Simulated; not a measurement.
# CdSe under biaxial strain, [001] free, part 2 of 3

How do the gap, the valleys and the masses of CdSe change in a film strained to its substrate, grown along [001]? The cell was relaxed beforehand at this level; its volume lies 0.3 % under that of the starting entry.

DFT r2SCAN, scalar-relativistic, plane waves, PAW; PAW set soft_1.

So far, gap on the ground-state mesh (eV): step 2 (tight relaxation) 1.03; step 4 (band edges, strain +0 %) 1.03; step 6 (band edges, strain -0.5 %) 1.02; step 8 (band edges, strain +0.5 %) 1.00.

### 10. Band edges, strain -1 %

Contents of input.yaml:

```yaml
crystal:
  lattice:
    - [0.0, 3.0363095966, 3.1112126003]
    - [3.0363095966, 0.0, 3.1112126003]
    - [3.0363095966, 3.0363095966, 0.0]
  atoms:
    - { symbol: Cd, position: [0.0, 0.0, 0.0] }
    - { symbol: Se, position: [0.25, 0.25, 0.25] }
kpoints:
  mp_grid: { grid: [6, 6, 6] }
hamiltonian:
  xc: r2scan
  pseudopotentials: { kind: paw, paw: { folder: soft_1 } }
scf:
  occupations: { method: gaussian, width: 0.01 }
  n_extra_bands: 8
output:
  eigenvalues: true
  eigenstates:
    kpoints:
      - [0.0, 0.0, 0.0]
      - [0.0, 0.003865949, 0.003865949]
      - [0.003865949, 0.0, 0.003865949]
      - [0.003961319, 0.003961319, 0.0]
      - [0.002733639, 0.002733639, 0.005467278]
      - [-0.002733639, 0.002733639, 0.0]
      - [0.002801075, 0.005534715, 0.002733639]
      - [-0.002801075, -6.7436e-05, 0.002733639]
      [... 98 more points cut here ...]
checkpoint:
  read: start.run
  write: ck
  compress: false
  write_wavefunctions: false
  write_every: 100000
```

The run is started by

```sh
$ dft run input.yaml --threads 4 --pin off --max-ram 9216MiB --backend cpu --events-out ev --progress --plain --runs-dir out
```

Numbers of over 12 decimals in the logs are rounded to 6 here.

Log:

```text
[...]
Crystal: 2 atoms, lattice volume = 57.366 Å³
Basis set: ecut = 500 eV, 1443 PW (Γ), exchange–correlation on 128×128×128 points (64 copies of the dense FFT grid, shifted against one another)
Bands: 26, of which v1, the nominal top of the filled ones, is band 18 counted from 1 (17 counted from 0)
Symmetry: 8 space group operations
[...]
k-points: 30 of 216 (time reversal used)
[...]
--- Band table (eV; the first three rows and the last of 30) ---
  k-point 0: bands = [... 14 lower, -1.0265, 6.6707, 6.7511, 6.7511, 7.7677, 13.2056, 13.2056, 13.2144, ... 4 higher]
  k-point 1: bands = [... 14 lower, -1.0282, 5.1185, 6.4882, 6.5566, 9.0126, 12.8841, 13.5208, 13.5429, ... 4 higher]
  k-point 2: bands = [... 14 lower, -1.0002, 3.2886, 6.1133, 6.2092, 9.5705, 13.5728, 13.7699, 13.8130, ... 4 higher]
  k-point 29: bands = [... 14 lower, -0.6935, 2.6457, 4.9805, 4.9805, 10.2819, 11.0116, 16.1276, 17.5903, ... 4 higher]
[key lines of the parts left out:]
SCF converged after 2 iterations
Free energy (F): -13747.906630 eV
Fermi energy:    7.259457 eV
```

It took 5.6 s on 4 threads of Arm Neoverse V2, shared host; peak memory 0.47 GiB; 21 s of CPU time.

Principal masses from central differences at 0.008 and 0.03 1/Å; none where several bands meet, where no mass tensor could be fitted or where the gap at the point is too small for a parabola. Band extrema:

| band | point | k1 | k2 | k3 | valleys in the zone | degeneracy | E - E_VBM (eV) | direct gap there (eV) | m1 (m_e) | m2 (m_e) | m3 (m_e) | DOS mass of one valley (m_e) | conductivity mass (m_e) | non-parabolicity (1/eV) |
| --- | --- | --- | --- | --- | --- | --- | --- | --- | --- | --- | --- | --- | --- | --- |
| conduction | Γ | 0 | 0 | 0 | 1 | 1 | 1.017 | 1.017 | 0.0919 | 0.0919 | 0.0949 | 0.0929 | 0.0929 | 0.95 |
| valence | Γ | 0 | 0 | 0 | 1 | 2 | 0 | 1.017 | - | - | - | - | - | - |

The gap is 1.017 eV, -15 meV against the first member of the series.

### 11. Cell, strain +1 %

The cell differs from the one that the last finished run ended in (a 4.347 → 4.328 Å, b 4.347 → 4.328 Å, c 4.294 → 4.381 Å, α 60.4 → 59.6°, β 60.4 → 59.6°, γ 59.2 → 60.8°).

input.yaml, the sections that differ from step 10:

```yaml
crystal:
  lattice:
    - [0.0, 3.0976491844, 3.0227461807]
    - [3.0976491844, 0.0, 3.0227461807]
    - [3.0976491844, 3.0976491844, 0.0]
  atoms:
    - { symbol: Cd, position: [0.0, 0.0, 0.0] }
    - { symbol: Se, position: [0.25, 0.25, 0.25] }
scf:
  occupations: { method: gaussian, width: 0.02 }
output:
  forces: true
  stress: true
  eigenvalues: true
# kpoints, hamiltonian: as in step 10
# checkpoint: removed
```

Log:

```text
[...]
Crystal: 2 atoms, lattice volume = 58.009 Å³
Basis set: ecut = 500 eV, 1451 PW (Γ), exchange–correlation on 128×128×128 points (64 copies of the dense FFT grid, shifted against one another)
Bands: 22, of which v1, the nominal top of the filled ones, is band 18 counted from 1 (17 counted from 0)
Symmetry: 8 space group operations
[...]
--- Band table (eV; the first three rows and the last of 30) ---
  k-point 0: bands = [... 14 lower, -1.1600, 6.5453, 6.5453, 6.6182, 7.5882, 13.0459, 13.0552, 13.0552]
  k-point 1: bands = [... 14 lower, -1.1616, 4.9787, 6.3400, 6.4042, 8.8310, 12.7210, 13.3517, 13.3888]
  k-point 2: bands = [... 14 lower, -1.1326, 3.1786, 5.9731, 6.0642, 9.3959, 13.4384, 13.5090, 13.7001]
  k-point 29: bands = [... 14 lower, -0.7857, 2.7227, 4.7294, 4.7294, 10.0370, 10.5614, 16.2293, 17.3162]
[key lines of the parts left out:]
SCF converged after 8 iterations
Free energy (F): -13747.906699 eV
Fermi energy:    7.103202 eV
P = ⅓ Tr σ = -0.2882 GPa (-2.882 kbar)
```

Wall time 2.7 s (4 threads); peak memory 0.49 GiB; 9.7 s of CPU time.

With a free strain of -1.44 %, built into this cell, the stress on the free axis is gone.

### 12. Band edges, strain +1 %

input.yaml, the sections that differ from step 11:

```yaml
scf:
  occupations: { method: gaussian, width: 0.01 }
  n_extra_bands: 8
output:
  eigenvalues: true
  eigenstates:
    kpoints:
      - [0.0, 0.0, 0.0]
      - [0.0, 0.003944049, 0.003944049]
      - [0.003944049, 0.0, 0.003944049]
      - [0.00384868, 0.00384868, 0.0]
      - [0.002788864, 0.002788864, 0.005577728]
      - [-0.002788864, 0.002788864, 0.0]
      - [0.002721428, 0.005510292, 0.002788864]
      - [-0.002721428, 6.7436e-05, 0.002788864]
      [... 98 more points cut here ...]
checkpoint:
  read: start.run
  write: ck
  compress: false
  write_wavefunctions: false
  write_every: 100000
# crystal, kpoints, hamiltonian: as in step 11
```

Log:

```text
[...]
Crystal: 2 atoms, lattice volume = 58.009 Å³
Basis set: ecut = 500 eV, 1451 PW (Γ), exchange–correlation on 128×128×128 points (64 copies of the dense FFT grid, shifted against one another)
Bands: 26, of which v1, the nominal top of the filled ones, is band 18 counted from 1 (17 counted from 0)
Symmetry: 8 space group operations
[...]
k-points: 30 of 216 (time reversal used)
[...]
--- Band table (eV; the first three rows and the last of 30) ---
  k-point 0: bands = [... 14 lower, -1.1600, 6.5453, 6.5453, 6.6182, 7.5882, 13.0459, 13.0552, 13.0552, ... 4 higher]
  k-point 1: bands = [... 14 lower, -1.1616, 4.9787, 6.3400, 6.4042, 8.8310, 12.7210, 13.3517, 13.3888, ... 4 higher]
  k-point 2: bands = [... 14 lower, -1.1326, 3.1786, 5.9731, 6.0642, 9.3959, 13.4384, 13.5090, 13.7001, ... 4 higher]
  k-point 29: bands = [... 14 lower, -0.7857, 2.7227, 4.7294, 4.7294, 10.0370, 10.5614, 16.2293, 17.3162, ... 4 higher]
[key lines of the parts left out:]
SCF converged after 2 iterations
Free energy (F): -13747.906699 eV
Fermi energy:    7.103208 eV
```

Elapsed: 5.7 s, on 4 threads; peak memory 0.47 GiB; 22 s of CPU time.

Principal masses from central differences at 0.008 and 0.03 1/Å; none where several bands meet, where no mass tensor could be fitted or where the gap at the point is too small for a parabola; none for the valence maximum, since another band lies close below it and the curvature changes within a few kT or between the two step lengths. Band extrema:

| band | point | k1 | k2 | k3 | valleys in the zone | degeneracy | E - E_VBM (eV) | direct gap there (eV) | m1 (m_e) | m2 (m_e) | m3 (m_e) | DOS mass of one valley (m_e) | conductivity mass (m_e) | non-parabolicity (1/eV) |
| --- | --- | --- | --- | --- | --- | --- | --- | --- | --- | --- | --- | --- | --- | --- |
| conduction | Γ | 0 | 0 | 0 | 1 | 1 | 0.9699 | 0.9699 | 0.0897 | 0.0926 | 0.0926 | 0.0916 | 0.0916 | 0.97 |
| valence | Γ | 0 | 0 | 0 | 1 | 1 | 0 | 0.9699 | - | - | - | - | - | - |

The gap is 0.970 eV, -62 meV against the first member of the series.

### 13. Cell, strain -1.5 %

The cell differs from the one that the last finished run ended in (a 4.328 → 4.352 Å, b 4.328 → 4.352 Å, c 4.381 → 4.272 Å, α 59.6 → 60.6°, β 59.6 → 60.6°, γ 60.8 → 58.8°).

input.yaml, the sections that differ from step 12:

```yaml
crystal:
  lattice:
    - [0.0, 3.0209746996, 3.1333292053]
    - [3.0209746996, 0.0, 3.1333292053]
    - [3.0209746996, 3.0209746996, 0.0]
  atoms:
    - { symbol: Cd, position: [0.0, 0.0, 0.0] }
    - { symbol: Se, position: [0.25, 0.25, 0.25] }
scf:
  occupations: { method: gaussian, width: 0.02 }
output:
  forces: true
  stress: true
  eigenvalues: true
# kpoints, hamiltonian: as in step 12
# checkpoint: removed
```

Log:

```text
[...]
Crystal: 2 atoms, lattice volume = 57.191 Å³
Basis set: ecut = 500 eV, 1443 PW (Γ), exchange–correlation on 128×128×128 points (64 copies of the dense FFT grid, shifted against one another)
Bands: 22, of which v1, the nominal top of the filled ones, is band 18 counted from 1 (17 counted from 0)
Symmetry: 8 space group operations
[...]
--- Band table (eV; the first three rows and the last of 30) ---
  k-point 0: bands = [... 14 lower, -0.9892, 6.6833, 6.8070, 6.8070, 7.8144, 13.2511, 13.2511, 13.2641]
  k-point 1: bands = [... 14 lower, -0.9916, 5.1555, 6.5113, 6.6154, 9.0610, 12.9192, 13.5705, 13.5974]
  k-point 2: bands = [... 14 lower, -0.9596, 3.3197, 6.1277, 6.2733, 9.6142, 13.5564, 13.8526, 13.8949]
  k-point 29: bands = [... 14 lower, -0.6685, 2.6300, 5.0484, 5.0484, 10.3507, 11.1277, 16.1050, 17.6626]
[key lines of the parts left out:]
SCF converged after 8 iterations
Free energy (F): -13747.904629 eV
Fermi energy:    7.310867 eV
P = ⅓ Tr σ = 0.4315 GPa (4.315 kbar)
```

Wall time 2.3 s (4 threads); peak memory 0.5 GiB.

With a free strain of +2.16 %, built into this cell, the stress on the free axis is gone.

### 14. Band edges, strain -1.5 %

input.yaml, the sections that differ from step 13:

```yaml
scf:
  occupations: { method: gaussian, width: 0.01 }
  n_extra_bands: 8
output:
  eigenvalues: true
  eigenstates:
    kpoints:
      - [0.0, 0.0, 0.0]
      - [0.0, 0.003846424, 0.003846424]
      - [0.003846424, 0.0, 0.003846424]
      - [0.003989479, 0.003989479, 0.0]
      - [0.002719833, 0.002719833, 0.005439666]
      - [-0.002719833, 0.002719833, 0.0]
      - [0.002820987, 0.00554082, 0.002719833]
      - [-0.002820987, -0.000101155, 0.002719833]
      [... 98 more points cut here ...]
checkpoint:
  read: start.run
  write: ck
  compress: false
  write_wavefunctions: false
  write_every: 100000
# crystal, kpoints, hamiltonian: as in step 13
```

Log:

```text
[...]
Crystal: 2 atoms, lattice volume = 57.191 Å³
Basis set: ecut = 500 eV, 1443 PW (Γ), exchange–correlation on 128×128×128 points (64 copies of the dense FFT grid, shifted against one another)
Bands: 26, of which v1, the nominal top of the filled ones, is band 18 counted from 1 (17 counted from 0)
Symmetry: 8 space group operations
[...]
k-points: 30 of 216 (time reversal used)
[...]
--- Band table (eV; the first three rows and the last of 30) ---
  k-point 0: bands = [... 14 lower, -0.9892, 6.6834, 6.8070, 6.8070, 7.8144, 13.2511, 13.2511, 13.2641, ... 4 higher]
  k-point 1: bands = [... 14 lower, -0.9916, 5.1555, 6.5113, 6.6154, 9.0610, 12.9192, 13.5705, 13.5974, ... 4 higher]
  k-point 2: bands = [... 14 lower, -0.9596, 3.3197, 6.1277, 6.2733, 9.6142, 13.5564, 13.8526, 13.8949, ... 4 higher]
  k-point 29: bands = [... 14 lower, -0.6685, 2.6300, 5.0484, 5.0484, 10.3507, 11.1277, 16.1050, 17.6626, ... 4 higher]
[key lines of the parts left out:]
SCF converged after 2 iterations
Free energy (F): -13747.904629 eV
Fermi energy:    7.310770 eV
```

It took 5.5 s on 4 threads; peak memory 0.47 GiB.

Principal masses from central differences at 0.008 and 0.03 1/Å; none where several bands meet, where no mass tensor could be fitted or where the gap at the point is too small for a parabola. Band extrema:

| band | point | k1 | k2 | k3 | valleys in the zone | degeneracy | E - E_VBM (eV) | direct gap there (eV) | m1 (m_e) | m2 (m_e) | m3 (m_e) | DOS mass of one valley (m_e) | conductivity mass (m_e) | non-parabolicity (1/eV) |
| --- | --- | --- | --- | --- | --- | --- | --- | --- | --- | --- | --- | --- | --- | --- |
| conduction | Γ | 0 | 0 | 0 | 1 | 1 | 1.007 | 1.007 | 0.0915 | 0.0915 | 0.0961 | 0.093 | 0.093 | 0.95 |
| valence | Γ | 0 | 0 | 0 | 1 | 2 | 0 | 1.007 | - | - | - | - | - | - |

The gap is 1.007 eV, -24 meV against the first member of the series.

### 15. Cell, strain +1.5 %

The cell differs from the one that the last finished run ended in (a 4.352 → 4.323 Å, b 4.352 → 4.323 Å, c 4.272 → 4.402 Å, α 60.6 → 59.4°, β 60.6 → 59.4°, γ 58.8 → 61.2°).

input.yaml, the sections that differ from step 14:

```yaml
crystal:
  lattice:
    - [0.0, 3.1129840814, 2.9989502845]
    - [3.1129840814, 0.0, 2.9989502845]
    - [3.1129840814, 3.1129840814, 0.0]
  atoms:
    - { symbol: Cd, position: [0.0, 0.0, 0.0] }
    - { symbol: Se, position: [0.25, 0.25, 0.25] }
scf:
  occupations: { method: gaussian, width: 0.02 }
output:
  forces: true
  stress: true
  eigenvalues: true
# kpoints, hamiltonian: as in step 14
# checkpoint: removed
```

Log:

```text
[...]
Crystal: 2 atoms, lattice volume = 58.124 Å³
Basis set: ecut = 500 eV, 1455 PW (Γ), exchange–correlation on 128×128×144 points (64 copies of the dense FFT grid, shifted against one another)
Bands: 22, of which v1, the nominal top of the filled ones, is band 18 counted from 1 (17 counted from 0)
Symmetry: 8 space group operations
[...]
--- Band table (eV; the first three rows and the last of 30) ---
  k-point 0: bands = [... 14 lower, -1.1829, 6.5052, 6.5052, 6.6136, 7.5541, 13.0192, 13.0335, 13.0335]
  k-point 1: bands = [... 14 lower, -1.1848, 4.9530, 6.2972, 6.3932, 8.7978, 12.6837, 13.3183, 13.3798]
  k-point 2: bands = [... 14 lower, -1.1527, 3.1603, 5.9251, 6.0619, 9.3612, 13.3746, 13.4452, 13.7469]
  k-point 29: bands = [... 14 lower, -0.7991, 2.7529, 4.6760, 4.6760, 9.9892, 10.4574, 16.2713, 17.2622]
[key lines of the parts left out:]
SCF converged after 8 iterations
Free energy (F): -13747.904880 eV
Fermi energy:    7.083830 eV
P = ⅓ Tr σ = -0.4053 GPa (-4.053 kbar)
```

The job ended after 2.9 s (4 threads; peak memory 0.52 GiB; 11 s of CPU time).

With a free strain of -2.22 %, built into this cell, the stress on the free axis is gone.

### 16. Band edges, strain +1.5 %

input.yaml, the sections that differ from step 15:

```yaml
scf:
  occupations: { method: gaussian, width: 0.01 }
  n_extra_bands: 8
output:
  eigenvalues: true
  eigenstates:
    kpoints:
      - [0.0, 0.0, 0.0]
      - [0.0, 0.003963574, 0.003963574]
      - [0.003963574, 0.0, 0.003963574]
      - [0.003818382, 0.003818382, 0.0]
      - [0.00280267, 0.00280267, 0.005605341]
      - [-0.00280267, 0.00280267, 0.0]
      - [0.002700004, 0.005502674, 0.00280267]
      - [-0.002700004, 0.000102666, 0.00280267]
      [... 98 more points cut here ...]
checkpoint:
  read: start.run
  write: ck
  compress: false
  write_wavefunctions: false
  write_every: 100000
# crystal, kpoints, hamiltonian: as in step 15
```

Log:

```text
[...]
Crystal: 2 atoms, lattice volume = 58.124 Å³
Basis set: ecut = 500 eV, 1455 PW (Γ), exchange–correlation on 128×128×144 points (64 copies of the dense FFT grid, shifted against one another)
Bands: 26, of which v1, the nominal top of the filled ones, is band 18 counted from 1 (17 counted from 0)
Symmetry: 8 space group operations
[...]
k-points: 30 of 216 (time reversal used)
[...]
--- Band table (eV; the first three rows and the last of 30) ---
  k-point 0: bands = [... 14 lower, -1.1829, 6.5052, 6.5052, 6.6136, 7.5541, 13.0192, 13.0335, 13.0335, ... 4 higher]
  k-point 1: bands = [... 14 lower, -1.1848, 4.9530, 6.2972, 6.3932, 8.7978, 12.6837, 13.3183, 13.3798, ... 4 higher]
  k-point 2: bands = [... 14 lower, -1.1527, 3.1603, 5.9251, 6.0619, 9.3612, 13.3746, 13.4453, 13.7469, ... 4 higher]
  k-point 29: bands = [... 14 lower, -0.7991, 2.7529, 4.6760, 4.6760, 9.9892, 10.4574, 16.2713, 17.2622, ... 4 higher]
[key lines of the parts left out:]
SCF converged after 2 iterations
Free energy (F): -13747.904880 eV
Fermi energy:    7.083835 eV
```

It took 5.9 s on 4 threads; peak memory 0.49 GiB; 23 s of CPU time.

Principal masses from central differences at 0.008 and 0.03 1/Å; none where several bands meet, where no mass tensor could be fitted or where the gap at the point is too small for a parabola; none for the valence maximum, since another band lies close below it and the curvature changes within a few kT or between the two step lengths. Band extrema:

| band | point | k1 | k2 | k3 | valleys in the zone | degeneracy | E - E_VBM (eV) | direct gap there (eV) | m1 (m_e) | m2 (m_e) | m3 (m_e) | DOS mass of one valley (m_e) | conductivity mass (m_e) | non-parabolicity (1/eV) |
| --- | --- | --- | --- | --- | --- | --- | --- | --- | --- | --- | --- | --- | --- | --- |
| conduction | Γ | 0 | 0 | 0 | 1 | 1 | 0.9406 | 0.9406 | 0.0884 | 0.0926 | 0.0926 | 0.0912 | 0.0912 | 0.97 |
| valence | Γ | 0 | 0 | 0 | 1 | 1 | 0 | 0.9406 | - | - | - | - | - | - |

The gap is 0.941 eV, -91 meV against the first member of the series.

### 17. Cell, strain -2 %

The cell differs from the one that the last finished run ended in (a 4.323 → 4.357 Å, b 4.323 → 4.357 Å, c 4.402 → 4.251 Å, α 59.4 → 60.8°, β 59.4 → 60.8°, γ 61.2 → 58.4°).

input.yaml, the sections that differ from step 16:

```yaml
crystal:
  lattice:
    - [0.0, 3.0056398027, 3.1538288884]
    - [3.0056398027, 0.0, 3.1538288884]
    - [3.0056398027, 3.0056398027, 0.0]
  atoms:
    - { symbol: Cd, position: [0.0, 0.0, 0.0] }
    - { symbol: Se, position: [0.25, 0.25, 0.25] }
scf:
  occupations: { method: gaussian, width: 0.02 }
output:
  forces: true
  stress: true
  eigenvalues: true
# kpoints, hamiltonian: as in step 16
# checkpoint: removed
```

Log:

```text
[...]
Crystal: 2 atoms, lattice volume = 56.983 Å³
Basis set: ecut = 500 eV, 1451 PW (Γ), exchange–correlation on 128×128×128 points (64 copies of the dense FFT grid, shifted against one another)
Bands: 22, of which v1, the nominal top of the filled ones, is band 18 counted from 1 (17 counted from 0)
Symmetry: 8 space group operations
[...]
--- Band table (eV; the first three rows and the last of 30) ---
  k-point 0: bands = [... 14 lower, -0.9447, 6.7043, 6.8714, 6.8714, 7.8704, 13.3068, 13.3068, 13.3237]
  k-point 1: bands = [... 14 lower, -0.9477, 5.2000, 6.5431, 6.6824, 9.1190, 12.9603, 13.6337, 13.6618]
  k-point 2: bands = [... 14 lower, -0.9116, 3.3573, 6.1507, 6.3452, 9.6661, 13.5530, 13.9458, 13.9853]
  k-point 29: bands = [... 14 lower, -0.6354, 2.6223, 5.1224, 5.1224, 10.4278, 11.2502, 16.0968, 17.7464]
[key lines of the parts left out:]
SCF converged after 8 iterations
Free energy (F): -13747.901805 eV
Fermi energy:    7.371031 eV
P = ⅓ Tr σ = 0.6050 GPa (6.050 kbar)
```

The job ended after 2.4 s (4 threads; peak memory 0.5 GiB).

With a free strain of +2.83 %, built into this cell, the stress on the free axis is gone.

(Part 2 of 3 ends here.)

[Launcher and loader lines and one remark on files are left out of these logs.]

[Logs are printed without paths, hosts, clocks, repeated set-up lines and the standing remarks that a program may print on its own settings, such as how far it seeks lower states.]

[Hosts, paths, dates, database ids (printed as entryN), source tags and the programs' standing remarks are cut or masked in the printed files.]
